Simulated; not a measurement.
# Charge state −1 of O_i (8-fold void) in MgO (Fm-3m)

Aim: the structure, spin and electronic states of O_i (8-fold void) in MgO (Fm-3m) with charge −1. The model is a cell of 54 host atoms with 1 O put in.

Main program and level: unnamed code; plane-wave PAW DFT, r2SCAN; relaxation and single points of a defect supercell at fixed charge in a uniform background.

Report form: the programs' logs are mostly left out.

## (1) The structure

The cell holds 55 atoms: 27 Mg and 28 O. Cell: a = 8.925 Å, b = 8.925 Å, c = 8.925 Å, α = 60.0°, β = 60.0°, γ = 60.0°. It derives from MgO (space group Fm-3m). Nearest the centre at fractional (0.250, 0.250, 0.917): O55 at 0.00 Å, Mg25 at 1.82 Å, O2 at 1.82 Å, Mg19 at 1.82 Å, O24 at 1.82 Å, O12 at 1.82 Å, Mg7 at 1.82 Å, Mg29 at 1.82 Å. The cell carries charge −1.

The host's dielectric constants go in as inputs: 3.24 for the electrons alone, 10.37 with the ions, from a response run on this crystal (DFPT, PBEsol) at that run's own cell.

The cell's shortest repeat is 8.9 Å.

The total moment is held at 1 μB.

## (2) Relaxing the atoms, r2SCAN

Each atom starts 0.05 Å or so off its site in a random direction: a symmetric start keeps its symmetry, and would miss off-centre moves and Jahn–Teller distortions. Forces are taken at one point at (¼, ¼, ¼). The cell holds 1 electron more than the neutral one, with a uniform background that keeps it neutral on the whole. The electron count is odd, so at least one spin is unpaired; this run locks the moment at 1 μB.

File qm1_M1.relax/input.yaml:

```yaml
crystal:
  lattice:
    - [0.0, 6.31124291, 6.31124291]
    - [6.31124291, 0.0, 6.31124291]
    - [6.31124291, 6.31124291, 0.0]
  atoms:
    - { symbol: Mg, position: [0.0, 0.0, 0.0] }
    - { symbol: O, position: [0.16666667, 0.16666667, 0.16666667] }
    - { symbol: Mg, position: [0.0, 0.0, 0.33333333] }
    - { symbol: O, position: [0.16666667, 0.16666667, 0.5] }
    - { symbol: Mg, position: [0.0, 0.0, 0.66666667] }
    - { symbol: O, position: [0.16666667, 0.16666667, 0.83333333] }
    - { symbol: Mg, position: [0.0, 0.33333333, 0.0] }
    - { symbol: O, position: [0.16666667, 0.5, 0.16666667] }
    - { symbol: Mg, position: [0.0, 0.33333333, 0.33333333] }
    - { symbol: O, position: [0.16666667, 0.5, 0.5] }
    - { symbol: Mg, position: [0.0, 0.33333333, 0.66666667] }
    - { symbol: O, position: [0.16666667, 0.5, 0.83333333] }
    - { symbol: Mg, position: [0.0, 0.66666667, 0.0] }
    - { symbol: O, position: [0.16666667, 0.83333333, 0.16666667] }
    - { symbol: Mg, position: [0.0, 0.66666667, 0.33333333] }
    - { symbol: O, position: [0.16666667, 0.83333333, 0.5] }
    - { symbol: Mg, position: [0.0, 0.66666667, 0.66666667] }
    - { symbol: O, position: [0.16666667, 0.83333333, 0.83333333] }
    - { symbol: Mg, position: [0.33333333, 0.0, 0.0] }
    - { symbol: O, position: [0.5, 0.16666667, 0.16666667] }
    - { symbol: Mg, position: [0.33333333, 0.0, 0.33333333] }
    - { symbol: O, position: [0.5, 0.16666667, 0.5] }
    - { symbol: Mg, position: [0.33333333, 0.0, 0.66666667] }
    - { symbol: O, position: [0.5, 0.16666667, 0.83333333] }
    - { symbol: Mg, position: [0.33333333, 0.33333333, 0.0] }
    - { symbol: O, position: [0.5, 0.5, 0.16666667] }
    - { symbol: Mg, position: [0.33333333, 0.33333333, 0.33333333] }
    - { symbol: O, position: [0.5, 0.5, 0.5] }
    - { symbol: Mg, position: [0.33333333, 0.33333333, 0.66666667] }
    - { symbol: O, position: [0.5, 0.5, 0.83333333] }
    - { symbol: Mg, position: [0.33333333, 0.66666667, 0.0] }
    - { symbol: O, position: [0.5, 0.83333333, 0.16666667] }
    - { symbol: Mg, position: [0.33333333, 0.66666667, 0.33333333] }
    - { symbol: O, position: [0.5, 0.83333333, 0.5] }
    - { symbol: Mg, position: [0.33333333, 0.66666667, 0.66666667] }
    - { symbol: O, position: [0.5, 0.83333333, 0.83333333] }
    - { symbol: Mg, position: [0.66666667, 0.0, 0.0] }
    - { symbol: O, position: [0.83333333, 0.16666667, 0.16666667] }
    - { symbol: Mg, position: [0.66666667, 0.0, 0.33333333] }
    - { symbol: O, position: [0.83333333, 0.16666667, 0.5] }
    - { symbol: Mg, position: [0.66666667, 0.0, 0.66666667] }
    - { symbol: O, position: [0.83333333, 0.16666667, 0.83333333] }
    - { symbol: Mg, position: [0.66666667, 0.33333333, 0.0] }
    - { symbol: O, position: [0.83333333, 0.5, 0.16666667] }
    - { symbol: Mg, position: [0.66666667, 0.33333333, 0.33333333] }
    - { symbol: O, position: [0.83333333, 0.5, 0.5] }
    - { symbol: Mg, position: [0.66666667, 0.33333333, 0.66666667] }
    - { symbol: O, position: [0.83333333, 0.5, 0.83333333] }
    - { symbol: Mg, position: [0.66666667, 0.66666667, 0.0] }
    - { symbol: O, position: [0.83333333, 0.83333333, 0.16666667] }
    - { symbol: Mg, position: [0.66666667, 0.66666667, 0.33333333] }
    - { symbol: O, position: [0.83333333, 0.83333333, 0.5] }
    - { symbol: Mg, position: [0.66666667, 0.66666667, 0.66666667] }
    - { symbol: O, position: [0.83333333, 0.83333333, 0.83333333] }
    - { symbol: O, position: [0.25, 0.25, 0.916667] }
  host:
    repeats: [3, 3, 3]
    atoms:
      - { symbol: Mg, position: [0.0, 0.0, 0.0] }
      - { symbol: O, position: [0.5, 0.5, 0.5] }
total_charge: -1
basis:
  ecutwfc: 500
  xc_grid: 2
hamiltonian:
  xc: r2scan
  pseudopotentials: { kind: paw, paw: { folder: soft_1 } }
kpoints:
  mp_grid: { grid: [1, 1, 1], shift: [0.25, 0.25, 0.25] }
magnetization:
  spin_polarized: true
  initial_magnetization: 1
  spin_locking: { lock_magnetization: hard }
scf:
  occupations: { method: fixed }
  max_iter: 80
output:
  forces: true
  charged_corrections:
    epsilon: 3.24
    static_epsilon: 10.37
    defect_position: [0.25, 0.25, 0.916667]
relax:
  f_tol: 0.02
  max_steps: 80
  random_displacement: { amplitude: 0.05, seed: 1720 }
checkpoint:
  write: "../qm1_M1.relax.run"
  compress: false
  write_wavefunctions: true
  write_every: 100000
```

Launch:

```bash
$ dft run input.yaml --threads 4 --pin off --max-ram 15073MiB --backend cpu --events-out ev --progress --plain --runs-dir out
```

Run time: 4.5 min. Hardware: 4 threads of Arm Neoverse V1, shared host; peak memory 2.5 GiB.

Relaxation path:

```csv
step,energy less that of the first step (eV),largest force component (eV/Å)
1,0.0000,7.4547
2,-5.7368,3.1741
3,-8.0494,1.0372
4,-8.4184,0.8161
5,-8.5475,0.3042
6,-8.6883,0.2006
7,-8.7166,0.1044
8,-8.7228,0.0574
9,-8.7235,0.0215
10,-8.7236,0.0019
```

The atoms that moved most (Å, from the sites as typed, ahead of the random displacement, the mean shift of all atoms taken out):

```csv
atom,dx,dy,dz,length
O6,-0.516,-0.517,-0.516,0.895
O55,-0.493,-0.493,-0.493,0.853
O2,0.116,0.116,-0.017,0.165
O12,0.116,-0.017,0.116,0.165
O24,-0.017,0.116,0.116,0.165
Mg19,0.009,0.122,0.009,0.123
Mg7,0.122,0.009,0.009,0.123
Mg29,0.009,0.009,0.122,0.123
```

The largest force component ends at 0.0019 eV/Å, within the tolerance of 0.02 eV/Å. The energy fell by 8.72 eV, counted from the randomly displaced start.

Neighbours of O55 at the end:

```csv
atom,distance (Å)
Mg7,1.839
Mg19,1.839
Mg29,1.839
O6,1.863
O2,2.418
O24,2.418
O12,2.418
Mg25,2.618
```

## (3) Levels and charges at this geometry

The relaxed structure is kept and the sampling changed to a 2×2×2 shifted mesh. This run also reports how far each state near the gap is spread, and the spin density at the nuclei.

The sampling is now a 2×2×2 shifted mesh.

File qm1_M1.point/input.yaml:

```yaml
crystal:
  checkpoint: "../qm1_M1.relax.run"
  host: checkpoint
total_charge: -1
basis:
  ecutwfc: 500
  xc_grid: 2
hamiltonian:
  xc: r2scan
  pseudopotentials: { kind: paw, paw: { folder: soft_1 } }
kpoints:
  mp_grid: { grid: [2, 2, 2], shift: [0.5, 0.5, 0.5] }
magnetization:
  spin_polarized: true
  initial_magnetization: 1
  spin_locking: { lock_magnetization: hard }
scf:
  occupations: { method: fermi_dirac, width: 0.01 }
  max_iter: 80
output:
  forces: true
  eigenvalues: true
  charged_corrections:
    epsilon: 3.24
    static_epsilon: 10.37
    defect_position: [0.25, 0.25, 0.916667]
  eigenstates: { localisation: true }
  populations: true
  efg: {}
checkpoint:
  read: "../qm1_M1.relax.run"
  write: "../qm1_M1.point.run"
  compress: false
  write_wavefunctions: false
  write_every: 100000
```

Wall time 2.2 min (4 threads); peak memory 3.9 GiB; 8.6 min of CPU time.

Under r2SCAN at a 2×2×2 shifted mesh the largest force component on this structure is 0.04 eV/Å.

States next to the filling edge at the first k-point, on the run's own zero (eigenstates.tsv). The participation number counts the atoms that a state is spread over, of 55; bands count from 0.

```csv
spin,band,energy (eV),occupation,participation,largest share on,share
down,213,7.598,1.00,22.4,O2,0.07
down,214,8.053,1.00,10.6,O6,0.17
down,215,8.053,1.00,10.6,O6,0.17
down,216,8.358,1.00,8.0,O6,0.21
down,217,9.152,1.00,5.4,O55,0.28
down,218,9.152,1.00,5.4,O55,0.28
down,219,13.017,0.00,3.2,O6,0.39
down,220,14.009,0.00,53.5,O26,0.02
down,221,15.923,0.00,52.7,O26,0.03
down,222,16.528,0.00,45.4,O32,0.04
down,223,16.528,0.00,45.4,O28,0.04
up,214,7.791,1.00,11.7,O2,0.11
up,215,7.905,1.00,13.4,O6,0.13
up,216,7.905,1.00,13.4,O6,0.13
up,217,8.887,1.00,6.0,O55,0.25
up,218,8.888,1.00,6.0,O55,0.25
up,219,10.726,1.00,3.0,O6,0.40
up,220,13.977,0.00,52.8,O26,0.02
up,221,15.883,0.00,52.9,O26,0.02
up,222,16.522,0.00,45.4,O32,0.04
up,223,16.522,0.00,45.4,O28,0.04
up,224,16.545,0.00,50.1,O52,0.04
```

Under r2SCAN at the first k-point of a 2×2×2 shifted mesh, the highest filled state is spin up, spread over 3 of 55 atoms, and the lowest empty one, 2.29 eV above it, is spin down, spread over 3 of 55 atoms.

Valence electrons by atom (Löwdin), nearest atoms first, with the excess over far atoms of the same element, which can also hold differences between inequivalent host sites (the log counts sites from 0):

```csv
atom,distance from the centre (Å),electrons,excess
O55,0.85,7.163,-0.267
Mg25,1.77,8.438,0.002
Mg29,1.88,8.427,-0.009
Mg19,1.88,8.427,-0.009
Mg7,1.89,8.427,-0.009
O24,1.96,7.429,0.000
O12,1.97,7.429,0.000
O2,1.98,7.429,0.000
```

The largest moments in the atoms' spheres: O55 0.42, O6 0.42, O2 0.01, O24 0.01, O12 0.01, O4 0.01 μB.

Isotropic hyperfine couplings from the contact spin densities (Fermi contact term with core polarisation, no dipolar part), the largest:

```csv
atom,isotope,distance from the centre (Å),contact spin density (e/Å³),A (MHz)
O6,17O,2.71,1.54,-138.1
O55,17O,0.85,1.53,-137.3
O2,17O,1.98,0.103,-9.3
O24,17O,1.96,0.103,-9.3
O12,17O,1.97,0.103,-9.3
O4,17O,4.48,0.103,-9.2
O42,17O,4.46,0.103,-9.2
O18,17O,4.47,0.102,-9.2
Mg7,25Mg,1.89,-0.0814,3.3
Mg19,25Mg,1.88,-0.0814,3.3
```

## (4) A variation

A result that moves with a numerical setting isn't converged in it, so settings are changed against the first run's last step.

File qm1_M1.try0/input.yaml:

```yaml
crystal:
  lattice:
    - [0.0, 6.31124291, 6.31124291]
    - [6.31124291, 0.0, 6.31124291]
    - [6.31124291, 6.31124291, 0.0]
  atoms:
    - { symbol: Mg, position: [-0.00781268, -0.00600082, 0.01213743] }
    - { symbol: O, position: [0.16411593, 0.16589717, 0.18752622] }
[... 3 atom lines left out ...]
    - { symbol: O, position: [0.12453377, 0.12640156, 0.79347685] }
    - { symbol: Mg, position: [-0.00942784, 0.3436391, 0.01077719] }
[... 4 atom lines left out ...]
    - { symbol: O, position: [0.1641098, 0.52036972, 0.83304056] }
[... 6 atom lines left out ...]
    - { symbol: Mg, position: [0.34184795, -0.00763661, 0.01078879] }
[... 2 atom lines left out ...]
    - { symbol: O, position: [0.50156164, 0.16878596, 0.50135343] }
[... 1 atom line left out ...]
    - { symbol: O, position: [0.51856599, 0.1659011, 0.83305037] }
    - { symbol: Mg, position: [0.32951528, 0.3313334, -0.00150372] }
[... 3 atom lines left out ...]
    - { symbol: Mg, position: [0.34181413, 0.34361722, 0.65955669] }
[... 6 atom lines left out ...]
    - { symbol: O, position: [0.5015693, 0.83420447, 0.8359271] }
[... 4 atom lines left out ...]
    - { symbol: Mg, position: [0.6681171, 0.00403414, 0.67116515] }
[... 13 atom lines left out ...]
    - { symbol: O, position: [0.20975763, 0.21154517, 0.87876026] }
  host:
    repeats: [3, 3, 3]
    atoms:
      - { symbol: Mg, position: [0.0, 0.0, 0.0] }
      - { symbol: O, position: [0.5, 0.5, 0.5] }
total_charge: -1
basis:
  ecutwfc: 500
  xc_grid: 2
hamiltonian:
  xc: r2scan
  pseudopotentials: { kind: paw, paw: { folder: soft_1 } }
kpoints:
  mp_grid: { grid: [1, 1, 1], shift: [0.0, 0.0, 0.0] }
magnetization:
  spin_polarized: true
  initial_magnetization: 1
  spin_locking: { lock_magnetization: hard }
scf:
  occupations: { method: cold, width: 0.01 }
  algorithm: density_mixing
  max_iter: 80
output:
  forces: true
  eigenvalues: true
  charged_corrections:
    epsilon: 3.24
    static_epsilon: 10.37
    defect_position: [0.25, 0.25, 0.916667]
```

Run time: 25 s. Hardware: 4 threads; peak memory 1.5 GiB; 1.7 min of CPU time.

The change under test: kpoints.mp_grid.shift = [0.0, 0.0, 0.0] (was [0.25, 0.25, 0.25]), scf.occupations.method = "cold" (was "fixed"), scf.occupations.width = 0.01 and scf.algorithm = "density_mixing". Keys that steer the run, such as step limits, occupations and the start, can differ too, as the input shows.

The energy moves by 0.902 eV against the sound run on this structure.

From the caveats of place-levels on the r2SCAN run of this state at a 2×2×2 shifted mesh, each cut to its opening words:

- charge −1 (1 μB): its alignment with the host at atomic sites is doubtful: a part of the defect, O at [0.1245, 0.1264, 0.7935], stands 2.71 Å off the defect's place or the [...]
- charge −1 (1 μB): its alignment with the host at atomic sites is doubtful: the mean over the far sites moves by +0.2556 eV from their farther parts to their nearer, more than [...]
- charge −1 (1 μB): its displacements don't fall off away from the defect: farther atoms stand 0.038 Å off the host's places
- charge −1 (1 μB): flagged: stability check not made

## (5) Results

| Quantity | Value |
| --- | --- |
| charge | −1 |
| total moment | 1.00 μB, locked in the input |
| energy gained in the first finished relaxation of this state as set up | 8.72 eV, from the start as set up |
| largest displacement from the places given at the start | 0.89 Å |
| neighbours of O55 | Mg 1.84, Mg 1.84, Mg 1.84, O 1.86, O 2.42, O 2.42, O 2.42 Å |
| correction by place-levels, image charge and alignment (r2SCAN) | 0.13 eV |
| highest filled state at the first k-point | spin up, spread over 3 of 55 atoms |
| lowest empty state at the first k-point | 2.29 eV above it, spin down, spread over 3 of 55 atoms |
| largest moment in an atom's sphere | 0.42 μB on O55; 1 other comes within a tenth of that |
| largest contact hyperfine coupling | -138 MHz (17O, O6) |

At charge −1 the cell relaxes by 8.72 eV from its start (a figure that depends in part on that start) in its first finished relaxation; after the last one (r2SCAN) atoms stand up to 0.89 Å from the places given at the start; at the first k-point the highest filled state is spread over 3 of 55 atoms and the lowest empty one lies 2.29 eV above it. place-levels (r2SCAN) holds charge −1 at 1 μB, and puts (0/−1) at 4.61 eV and (−1/−2) at 4.62 eV above the valence top, with a gap of 5.68 eV. The energy fell by 8.724 eV from the randomly displaced start; against the sites as typed, O6 ends farthest off, by 0.89 Å, once the mean shift is taken out. O55 ends 0.85 Å from where it was put, so the defect's name tells the start alone. Against a neutral run at the same places, place-levels reads the difference in charge as narrow (0.28 Å where it is widest against the cell, wide from 1.26 Å); the carrier so read can be that of either run. Limits: the images are only 8.9 Å apart; r2SCAN makes the gap too small and tends to spread out bound carriers.

[Logs are printed without paths, hosts, clocks, repeated set-up lines and the standing remarks that a program may print on its own settings, such as how far it seeks lower states.]

[Hosts, paths, dates, database ids (printed as entryN), source tags and the programs' standing remarks are cut or masked in the printed files.]

[A defect's name tells the site on which it was built; relaxed atoms can leave that site.]

[For some hosts the program warned that the k-mesh of the response run may be too coarse for force constants and the static dielectric constant; such warnings are not shown here.]
